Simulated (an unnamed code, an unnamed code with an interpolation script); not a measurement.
**Settings in Wannier-interpolated G0W0: MgF2 (Sellaite)**

Aim: vary the Wannier model and the GW settings for MgF2 (Sellaite) and see what the interpolated bands lose.

Calculated with the unnamed code; maximally localised Wannier functions, PBE, plane waves, PAW; PAW set soft_1.

## 1. The structure

It takes space group P4_2/mnm (No. 136, tetragonal). The conventional cell has a = 4.625 Å, b = 4.625 Å, c = 3.052 Å, α = 90.00°, β = 90.00°, γ = 90.00°. Nearest to Mg lie 6 F at 1.98 to 2.00 Å. Nearest to F lie 3 Mg at 1.98 to 2.00 Å. Farther neighbours and most contacts between anions are not listed.

The cell and positions come from the Crystallography Open Database and are kept as given unless a step says otherwise.

## 2. Wannier model on 8×8×12

Localised functions give a small Hamiltonian that interpolates between mesh points at no cost.

Contents of input.yaml:

```yaml
crystal:
  lattice:
    - [4.625, 0.0, 0.0]
    - [0.0, 4.625, 0.0]
    - [0.0, 0.0, 3.052]
  atoms:
    - { symbol: Mg, position: [0.0, 0.0, 0.0] }
    - { symbol: Mg, position: [0.5, 0.5, 0.5] }
    - { symbol: F, position: [0.303, 0.303, 0.0] }
    - { symbol: F, position: [0.197, 0.803, 0.5] }
    - { symbol: F, position: [0.697, 0.697, 0.0] }
    - { symbol: F, position: [0.803, 0.197, 0.5] }
kpoints:
  mp_grid: { grid: [4, 4, 6] }
hamiltonian:
  xc: pbe
  pseudopotentials: { kind: paw, paw: { folder: soft_1 } }
scf:
  occupations: { method: fixed }
  n_extra_bands: 34
output:
  wannier:
    kmesh: [8, 8, 12]
    projections: [{ species: F, l: p, shell: 2 }, { species: Mg, l: s, shell: 3 }]
    minimise: true
    write_hr: true
    seedname: w
    conv_tol: 1.0e-06
    max_iter: 20000
    stability_check: false
    disentanglement:
      window: [-1.81, 18.88]
      frozen_window: [-1.81, 11.93]
      conv_tol: 1.0e-08
```

Command:

```sh
$ dft run input.yaml --threads 3 --pin off --max-ram 92160MiB --backend cuda --events-out ev --progress --plain --runs-dir out --devices 1 --max-vram 13GiB
```

Numbers of over 12 decimals in the logs are rounded to 6 here.

Log:

```text
scf.n_extra_bands = 34 over 24 filled bands (N_el = 48.0): the run solves 58 bands
GPUs: using 1 of 1 available (devices: 1).
Engine: dft, x86_64-unknown-linux-gnu
Pseudopotentials: kind: paw
Pseudopotential: Mg, paw, valence charge 10, recommended cutoff 420 eV (normal), soft_1/Mg.paw
Pseudopotential: F, paw, valence charge 7, recommended cutoff 420 eV (normal), soft_1/F.paw
Functional definition: PBE
  parameter kappa = 0.804
  parameter beta = 0.066725
  exchange = pbe_x(kappa = kappa, mu = beta*pi^2/3)
  correlation = pbe_c(beta = beta)
device memory: the entry about to start is reckoned to put 1.4 GiB on a device that reports 42.6 GiB free (of which the cap on the GPU budget leaves the run 13.0 GiB)
GPU FFT provider: cuFFT
GPU libraries: cuBLAS 13.8.2, cuFFT 12.4.0, cuSOLVER 12.3.4
Crystal: 6 atoms, lattice volume = 65.284 Å³
Basis set: ecut = 420 eV, 1259 PW (Γ)
Bands: 58, of which v1, the nominal top of the filled ones, is band 24 counted from 1 (23 counted from 0)
Symmetry: 16 space group operations
Space group: P42/mnm (ITA 136), of the structure as read, at distance tolerance 4.0e-5 Å
k-points: 24 of 96
Non-local potential: Mg, projectors of the file, l = 0: 3, l = 1: 2, l = 2: 1
Non-local potential: F, projectors of the file, l = 0: 2, l = 1: 2, l = 2: 1
PAW form: soft (Blöchl's): semilocal exchange-correlation on the pseudo side does not see the compensation charge
PAW one-centre angular grid: Mg, 110 points (default); XC on 64 Gauss nodes
PAW one-centre angular grid: F, 110 points (default); XC on 64 Gauss nodes
Initial density: superposition of atomic densities (chi_scale 0.1, normalization cell, long waves kept (reshape's long-wave potential 0.01 eV rms))
Initial wavefunctions: pseudopotential atomic-orbital guess
GPU buffer pool allocated for 24576 grid points (all kernels)
GPU transforms: local potential and band sums: pruned to the plane-wave sphere, on 32×32×24
Functional: x = pbe(κ = 0.804, μ = 0.219515), c = pbe(β = 0.066725)
SCF iter   1: F=—  HF=-7092.753178 eV  |F-HF|=—  |Δ(HF+E_count)|=         —  Δρ=1.10e-1  dr2=5.28e0  ethr=3.10e-3  ⟨swp⟩=4.0  Hψ=5085  notcnv=0  defer=756
preconditioner: auto → Resta (q_TF=auto, 2.592 Å⁻¹)  ε∞=1.7  [insulator: Δε(μ)=5.729 eV  Ē_g=30.203 eV  n_scr=18 (ndim 8)  ℏωp=26.0 eV  f_vac=0.001  ε∞_Penn≈1.7]
SCF iter   2: F=—  HF=-7091.212522 eV  |F-HF|=—  |Δ(HF+E_count)|=    1.54e0  Δρ=4.54e-2  dr2=1.08e0  ethr=3.10e-3  ⟨swp⟩=2.1  Hψ=2233  notcnv=0  defer=723
SCF iter   3: F=—  HF=-7091.088178 eV  |F-HF|=—  |Δ(HF+E_count)|=   1.24e-1  Δρ=1.86e-2  dr2=1.59e-1  ethr=2.26e-3  ⟨swp⟩=2.2  Hψ=1279  notcnv=0  defer=743
SCF iter   4: F=—  HF=-7091.068196 eV  |F-HF|=—  |Δ(HF+E_count)|=   2.00e-2  Δρ=3.31e-3  dr2=6.77e-3  ethr=3.32e-4  ⟨swp⟩=2.0  Hψ=1669  notcnv=0  defer=755
SCF iter   5: F=—  HF=-7091.070657 eV  |F-HF|=—  |Δ(HF+E_count)|=   2.46e-3  Δρ=7.17e-4  dr2=1.68e-4  ethr=1.41e-5  ⟨swp⟩=2.0  Hψ=1303  notcnv=0  defer=762
SCF iter   6: F=—  HF=-7091.071019 eV  |F-HF|=—  |Δ(HF+E_count)|=   3.63e-4  Δρ=8.32e-5  dr2=2.55e-6  ethr=3.50e-7  ⟨swp⟩=2.0  Hψ=1054  notcnv=0  defer=766
SCF iter   7: F=—  HF=-7091.071138 eV  |F-HF|=—  |Δ(HF+E_count)|=   1.18e-4  Δρ=1.06e-5  dr2=4.45e-8  ethr=2.08e-10  ⟨swp⟩=12.8  Hψ=10988  notcnv=0
SCF iter   8: F=-7091.071138 eV  HF=-7091.071138 eV  |F-HF|=6.59e-10  |Δ(HF+E_count)|=   1.44e-7  Δρ=1.27e-6  dr2=6.15e-10  ethr=9.27e-11  ⟨swp⟩=2.0  Hψ=4297  notcnv=0
SCF 1 converged in 8 iterations: F = -7091.071138 eV  dr2 = 6.15e-10
[...]
device memory: the entry about to start is reckoned to put 1.5 GiB (of the 1.6 GiB reckoned in all, the device holds 0.1 GiB already) on a device that reports 41.3 GiB free (of which the cap on the GPU budget leaves the run 12.9 GiB)
NSCF: frozen V_eff on 24 k-points, pencils in batches of 32, up to order 232
[...]
device memory: the entry about to start is reckoned to put 1.7 GiB on a device that reports 41.4 GiB free (of which the cap on the GPU budget leaves the run 13.0 GiB)
NSCF: frozen V_eff on 109 k-points
the Wannier pass solved 109 of the 768 points of its mesh, and has the states at the others by symmetry: states obtained by the crystal's operations at points that were solved too leave a residual of 2.29e-13 eV (read by the count's bands and the next), within 6.67e-6 eV
SCF converged after 8 iterations
Free energy (F): -7091.071138 eV
Harris-Foulkes:  -7091.071138 eV  (|F-HF|=6.59e-10)
Internal energy: -7091.071138 eV  (E = F + TS)
E sigma→0 (E₀):  -7091.071138 eV
Fermi energy:    2.395302 eV
--- Per-component energies (eV) ---
  E_band       = -820.028514
  E_kinetic    = 940.751343
  E_local      = -5514.176371  (includes V_loc(G=0)·N_el)
  E_nonlocal   = 738.581106
  E_hartree    = 1931.566692
  E_xc         = -364.938401
  E_vxc        = -468.461435  (∫ρ·V_xc dr)
  E_paw        = -1423.293087  (= ΣΔE_a)
  E_vpaw       = -379.859137  (= ΣTr[D̂ρ^β])
  E_aug_tail   = 0.002405  (compensation charges beyond the density's cutoff)
  E_ewald      = -3399.564823
  E_smearing   = -0.000000  (= −TS)
  E_closure    = -0.000000  (closes the sum)
  Σ components = -7091.071138   (vs F -7091.071138, Δ=0.00e0)
--- Band table (eV; the first three rows and the last of 24) ---
  k-point 0: bands = [... 20 lower, 1.6725, 2.0757, 2.0757, 2.3953, 9.5302, 14.6874, 14.6874, 16.1661, ... 30 higher]
  k-point 1: bands = [... 20 lower, 1.1893, 1.9847, 1.9847, 2.2607, 10.3264, 15.2910, 15.2910, 16.4640, ... 30 higher]
  k-point 2: bands = [... 20 lower, 0.8075, 1.7429, 1.7429, 1.8596, 12.1530, 16.0433, 16.5998, 16.5998, ... 30 higher]
  k-point 23: bands = [... 20 lower, 1.7879, 1.7879, 1.9175, 1.9175, 15.7375, 15.7375, 15.7486, 15.7486, ... 30 higher]
Wannier search: line search 1 of at most 20000: gauge-dependent spread (as the search counts it) 0.5511674 Å², largest recent change 3.5e-2 Å² against conv_tol 1.0e-6 Å², 0 stops escaped
```

Elapsed: 20 s, on 1 × NVIDIA H100 80GB HBM3 (shared by 6 runs) with 3 threads of AMD EPYC 7R13 (Zen 3), shared host; peak memory 1.2 GiB.

In the SCF lines HF is the Harris–Foulkes energy and dr2 the Hartree energy of the density residual, in eV; the loop may stop once dr2 is under the threshold and the program's other checks hold. Hψ counts applications of the Hamiltonian.

This step gave:

| Property | Result |
| --- | --- |
| gauge-invariant spread | 13.49 Å² |
| diagonal spread | 6.10e-4 Å² |
| off-diagonal spread | 0.4576 Å² |
| total spread | 13.94 Å² |
| least projectability | 0.5536 |
| localisation steps | 50 |
| disentanglement steps | 340 |
| r.m.s. interpolation error | 0.003767 eV |
| r.m.s. error near the gap | 0.004643 eV |

Near the gap the model misses directly solved bands by 4.6 meV r.m.s. and by 119 meV at most in the window tested. This tests the starting bands, not the corrections carried with them.

## 3. Wannier model on 4×4×6

Changes to input.yaml since step 2:

```diff
@@ -22,3 +22,3 @@
   wannier:
-    kmesh: [8, 8, 12]
+    kmesh: [4, 4, 6]
     projections: [{ species: F, l: p, shell: 2 }, { species: Mg, l: s, shell: 3 }]
```

Log:

```text
[...]
GPUs: using 1 of 1 available (devices: 1).
[...]
GPU FFT provider: cuFFT
GPU libraries: cuBLAS 13.8.2, cuFFT 12.4.0, cuSOLVER 12.3.4
Crystal: 6 atoms, lattice volume = 65.284 Å³
Basis set: ecut = 420 eV, 1259 PW (Γ)
Bands: 58, of which v1, the nominal top of the filled ones, is band 24 counted from 1 (23 counted from 0)
Symmetry: 16 space group operations
[...]
k-points: 24 of 96
[...]
GPU buffer pool allocated for 24576 grid points (all kernels)
[...]
SCF iter   1: F=—  HF=-7092.753178 eV  |F-HF|=—  |Δ(HF+E_count)|=         —  Δρ=1.10e-1  dr2=5.28e0  ethr=3.10e-3  ⟨swp⟩=4.0  Hψ=5085  notcnv=0  defer=756
[...]
SCF iter   8: F=-7091.071138 eV  HF=-7091.071138 eV  |F-HF|=6.59e-10  |Δ(HF+E_count)|=   1.44e-7  Δρ=1.27e-6  dr2=6.15e-10  ethr=9.27e-11  ⟨swp⟩=2.0  Hψ=4297  notcnv=0
SCF 1 converged in 8 iterations: F = -7091.071138 eV  dr2 = 6.15e-10
[...]
NSCF: frozen V_eff on 24 k-points, pencils in batches of 32, up to order 232
[...]
SCF converged after 8 iterations
Free energy (F): -7091.071138 eV
[...]
Internal energy: -7091.071138 eV  (E = F + TS)
E sigma→0 (E₀):  -7091.071138 eV
Fermi energy:    2.395302 eV
[...]
--- Band table (eV; the first three rows and the last of 24) ---
  k-point 0: bands = [... 20 lower, 1.6725, 2.0757, 2.0757, 2.3953, 9.5302, 14.6874, 14.6874, 16.1661, ... 30 higher]
  k-point 1: bands = [... 20 lower, 1.1893, 1.9847, 1.9847, 2.2607, 10.3264, 15.2910, 15.2910, 16.4640, ... 30 higher]
  k-point 2: bands = [... 20 lower, 0.8075, 1.7429, 1.7429, 1.8596, 12.1530, 16.0433, 16.5998, 16.5998, ... 30 higher]
  k-point 23: bands = [... 20 lower, 1.7879, 1.7879, 1.9175, 1.9175, 15.7375, 15.7375, 15.7486, 15.7486, ... 30 higher]
[...]
```

It took 7.3 s on 1 × NVIDIA H100 80GB HBM3 (shared by 6 runs) with 3 threads; peak memory 0.97 GiB.

This step gave:

```
gauge-invariant spread     : 12.34 Å²
diagonal spread            : 6.61e-4 Å²
off-diagonal spread        : 0.4637 Å²
total spread               : 12.81 Å²
least projectability       : 0.5468
localisation steps         : 22
disentanglement steps      : 111
r.m.s. interpolation error : 0.01935 eV
r.m.s. error near the gap  : 0.02385 eV
```

Near the gap the model misses directly solved bands by 23.8 meV r.m.s. and by 449 meV at most in the window tested. This tests the starting bands, not the corrections carried with them.

Frozen up to 9.53 eV; above it the model need not follow the bands. The electronic bands at the labelled points (eV, zero at the valence-band top; v1 is the highest filled band, c1 the lowest empty one):

```tsv
point	v4	v3	v2	v1	c1	c2
Γ	-0.72	-0.32	-0.32	0.00	7.13	14.56
halfway	-0.82	-0.80	-0.36	-0.15	7.88	12.84
X	-0.97	-0.97	-0.38	-0.38	10.14	10.14
halfway	-1.06	-1.06	-0.51	-0.51	10.62	10.62
M	-0.94	-0.94	-0.77	-0.77	11.25	11.25
halfway	-1.06	-0.88	-0.49	-0.27	8.52	11.97
Γ	-0.72	-0.32	-0.32	0.00	7.13	14.56
halfway	-1.60	-0.52	-0.52	-0.30	8.66	14.87
Z	-1.15	-1.15	-0.85	-0.85	13.00	13.00
halfway	-0.94	-0.94	-0.76	-0.76	13.41	13.41
R	-0.73	-0.73	-0.66	-0.66	13.83	13.83
halfway	-0.71	-0.71	-0.57	-0.57	13.89	13.89
A	-0.61	-0.61	-0.48	-0.48	14.08	14.08
halfway	-0.87	-0.76	-0.70	-0.69	13.44	13.79
Z	-1.15	-1.15	-0.85	-0.85	13.00	13.00
jump to X	-0.97	-0.97	-0.38	-0.38	10.14	10.14
halfway	-0.92	-0.92	-0.47	-0.47	11.58	11.58
R	-0.73	-0.73	-0.66	-0.66	13.83	13.83
jump to M	-0.94	-0.94	-0.77	-0.77	11.25	11.25
halfway	-0.69	-0.69	-0.62	-0.62	12.28	12.28
A	-0.61	-0.61	-0.48	-0.48	14.08	14.08
```

The same for Kohn-Sham, solved directly:

```tsv
point	v4	v3	v2	v1	c1	c2
Γ	-0.72	-0.32	-0.32	0.00	7.13	12.29
X	-0.97	-0.97	-0.38	-0.38	9.54	9.54
M	-0.94	-0.94	-0.77	-0.77	11.25	11.25
Γ	-0.72	-0.32	-0.32	0.00	7.13	12.29
Z	-1.15	-1.15	-0.85	-0.85	11.87	11.87
R	-0.73	-0.73	-0.66	-0.66	12.78	12.78
A	-0.61	-0.61	-0.48	-0.48	13.34	13.34
Z	-1.15	-1.15	-0.85	-0.85	11.87	11.87
X	-0.97	-0.97	-0.38	-0.38	9.54	9.54
R	-0.73	-0.73	-0.66	-0.66	12.78	12.78
M	-0.94	-0.94	-0.77	-0.77	11.25	11.25
A	-0.61	-0.61	-0.48	-0.48	13.34	13.34
```

## 4. A faulty Wannier input

Changes to input.yaml since step 3:

```diff
@@ -31,4 +31,4 @@
     disentanglement:
-      window: [-1.81, 18.88]
-      frozen_window: [-1.81, 11.93]
+      window: [-1.81, 9.53]
+      frozen_window: [-1.81, 9.33]
       conv_tol: 1.0e-08
```

Log:

```text
scf.n_extra_bands = 34 over 24 filled bands (N_el = 48.0): the run solves 58 bands
GPUs: using 1 of 1 available (devices: 1).
Engine: dft, x86_64-unknown-linux-gnu
Pseudopotentials: kind: paw
Pseudopotential: Mg, paw, valence charge 10, recommended cutoff 420 eV (normal), soft_1/Mg.paw
Pseudopotential: F, paw, valence charge 7, recommended cutoff 420 eV (normal), soft_1/F.paw
Functional definition: PBE
  parameter kappa = 0.804
  parameter beta = 0.066725
  exchange = pbe_x(kappa = kappa, mu = beta*pi^2/3)
  correlation = pbe_c(beta = beta)
device memory: the entry about to start is reckoned to put 1.4 GiB on a device that reports 37.8 GiB free (of which the cap on the GPU budget leaves the run 13.0 GiB)
GPU FFT provider: cuFFT
GPU libraries: cuBLAS 13.8.2, cuFFT 12.4.0, cuSOLVER 12.3.4
Crystal: 6 atoms, lattice volume = 65.284 Å³
Basis set: ecut = 420 eV, 1259 PW (Γ)
Bands: 58, of which v1, the nominal top of the filled ones, is band 24 counted from 1 (23 counted from 0)
Symmetry: 16 space group operations
Space group: P42/mnm (ITA 136), of the structure as read, at distance tolerance 4.0e-5 Å
k-points: 24 of 96
Non-local potential: Mg, projectors of the file, l = 0: 3, l = 1: 2, l = 2: 1
Non-local potential: F, projectors of the file, l = 0: 2, l = 1: 2, l = 2: 1
PAW form: soft (Blöchl's): semilocal exchange-correlation on the pseudo side does not see the compensation charge
PAW one-centre angular grid: Mg, 110 points (default); XC on 64 Gauss nodes
PAW one-centre angular grid: F, 110 points (default); XC on 64 Gauss nodes
[...]
NSCF: frozen V_eff on 24 k-points, pencils in batches of 32, up to order 232
[...]
device memory: the entry about to start is reckoned to put 1.3 GiB on a device that reports 37.8 GiB free (of which the cap on the GPU budget leaves the run 13.0 GiB)
NSCF: frozen V_eff on 28 k-points, pencils in batches of 32, up to order 232
the Wannier pass solved 28 of the 96 points of its mesh, and has the states at the others by symmetry: states obtained by the crystal's operations at points that were solved too leave a residual of 2.77e-13 eV (read by the count's bands and the next), within 6.67e-6 eV
SCF converged after 8 iterations
Free energy (F): -7091.071138 eV
Harris-Foulkes:  -7091.071138 eV  (|F-HF|=6.59e-10)
Internal energy: -7091.071138 eV  (E = F + TS)
E sigma→0 (E₀):  -7091.071138 eV
Fermi energy:    2.395302 eV
--- Per-component energies (eV) ---
  E_band       = -820.028514
  E_kinetic    = 940.751343
  E_local      = -5514.176371  (includes V_loc(G=0)·N_el)
  E_nonlocal   = 738.581106
  E_hartree    = 1931.566692
  E_xc         = -364.938401
  E_vxc        = -468.461435  (∫ρ·V_xc dr)
  E_paw        = -1423.293087  (= ΣΔE_a)
  E_vpaw       = -379.859137  (= ΣTr[D̂ρ^β])
  E_aug_tail   = 0.002405  (compensation charges beyond the density's cutoff)
  E_ewald      = -3399.564823
  E_smearing   = -0.000000  (= −TS)
  E_closure    = -0.000000  (closes the sum)
  Σ components = -7091.071138   (vs F -7091.071138, Δ=0.00e0)
--- Band table (eV; the first three rows and the last of 24) ---
  k-point 0: bands = [... 20 lower, 1.6725, 2.0757, 2.0757, 2.3953, 9.5302, 14.6874, 14.6874, 16.1661, ... 30 higher]
  k-point 1: bands = [... 20 lower, 1.1893, 1.9847, 1.9847, 2.2607, 10.3264, 15.2910, 15.2910, 16.4640, ... 30 higher]
  k-point 2: bands = [... 20 lower, 0.8075, 1.7429, 1.7429, 1.8596, 12.1530, 16.0433, 16.5998, 16.5998, ... 30 higher]
  k-point 23: bands = [... 20 lower, 1.7879, 1.7879, 1.9175, 1.9175, 15.7375, 15.7375, 15.7486, 15.7486, ... 30 higher]
```

The job ended after 8.8 s (1 × NVIDIA H100 80GB HBM3 (shared by 6 runs) with 3 threads; peak memory 0.91 GiB).

The self-consistent loop converged; the step after it was not made. The program's words: output.wannier: at mesh point 0 (counted from 0) output.wannier.disentanglement.window holds 12 states for 14 functions, beside 0 of inner shells that are left out. Raise the window's top, and output.wannier.disentanglement.top_band where it is typed. No Wannier file is written

The fault put into this input: an outer window with too few states.

## 5. G0W0: 4×4×6 mesh, 272 empty bands, screening to 150 eV, PAW set soft_1 files

Now the one-shot GW correction: screening in the RPA, then the self-energy of the levels asked for.

This step: G0W0 on PBE, plane waves, PAW; PAW set soft_1.

input.yaml, the sections that differ from step 4:

```yaml
scf:
  occupations: { method: fixed }
gw:
  n_empty_bands: 272
  ecut_chi: 150.0
  qp_bands: [v12, c2]
  screening: { model: contour_deformation }
# crystal, kpoints, hamiltonian: as in step 4
# output: removed
```

Log:

```text
GPUs: using 1 of 1 available (devices: 1).
[...]
GPU FFT provider: cuFFT
GPU libraries: cuBLAS 13.8.2, cuFFT 12.4.0, cuSOLVER 12.3.4
Crystal: 6 atoms, lattice volume = 65.284 Å³
Basis set: ecut = 420 eV, 1259 PW (Γ)
Bands: 30, of which v1, the nominal top of the filled ones, is band 24 counted from 1 (23 counted from 0)
Symmetry: 16 space group operations
[...]
k-points: 24 of 96
[...]
23    16     -0.6151   -28.3524     5.1630   -20.0421  0.8138    -3.8679    -3.7624  root ?
[...]
23    23      1.9175   -31.9684     5.2779   -23.9481  0.8175    -0.8874    -0.8249  root
    23    24      1.9175   -31.9684     5.2779   -23.9481  0.8175    -0.8874    -0.8249  root
    23    25     15.7376    -7.2101    -3.7891   -13.0342  0.8857    17.7940    17.7725  root
    23    26     15.7376    -7.2101    -3.7891   -13.0342  0.8857    17.7940    17.7725  root
[key lines of the parts left out:]
SCF converged after 8 iterations
Free energy (F): -7091.071138 eV
Fermi energy:    2.395319 eV
```

The job ended after 65 s (1 × NVIDIA H100 80GB HBM3 (shared by 6 runs) with 3 threads; peak memory 1.3 GiB).

The G0W0 gap on the mesh is 11.304 eV.

(Continued in part 2 of 2.)

[Paths, hosts, dates, memory and timing lines, banners, echoed tables and standing remarks are left out of the program output.]

[Logs are printed without paths, hosts, clocks, repeated set-up lines and the standing remarks that a program may print on its own settings, such as how far it seeks lower states.]

[Runs of the session that timed out or met a known fault of the program may be left out.]

[Hosts, paths, dates, database ids (printed as entryN), source tags and the programs' standing remarks are cut or masked in the printed files.]
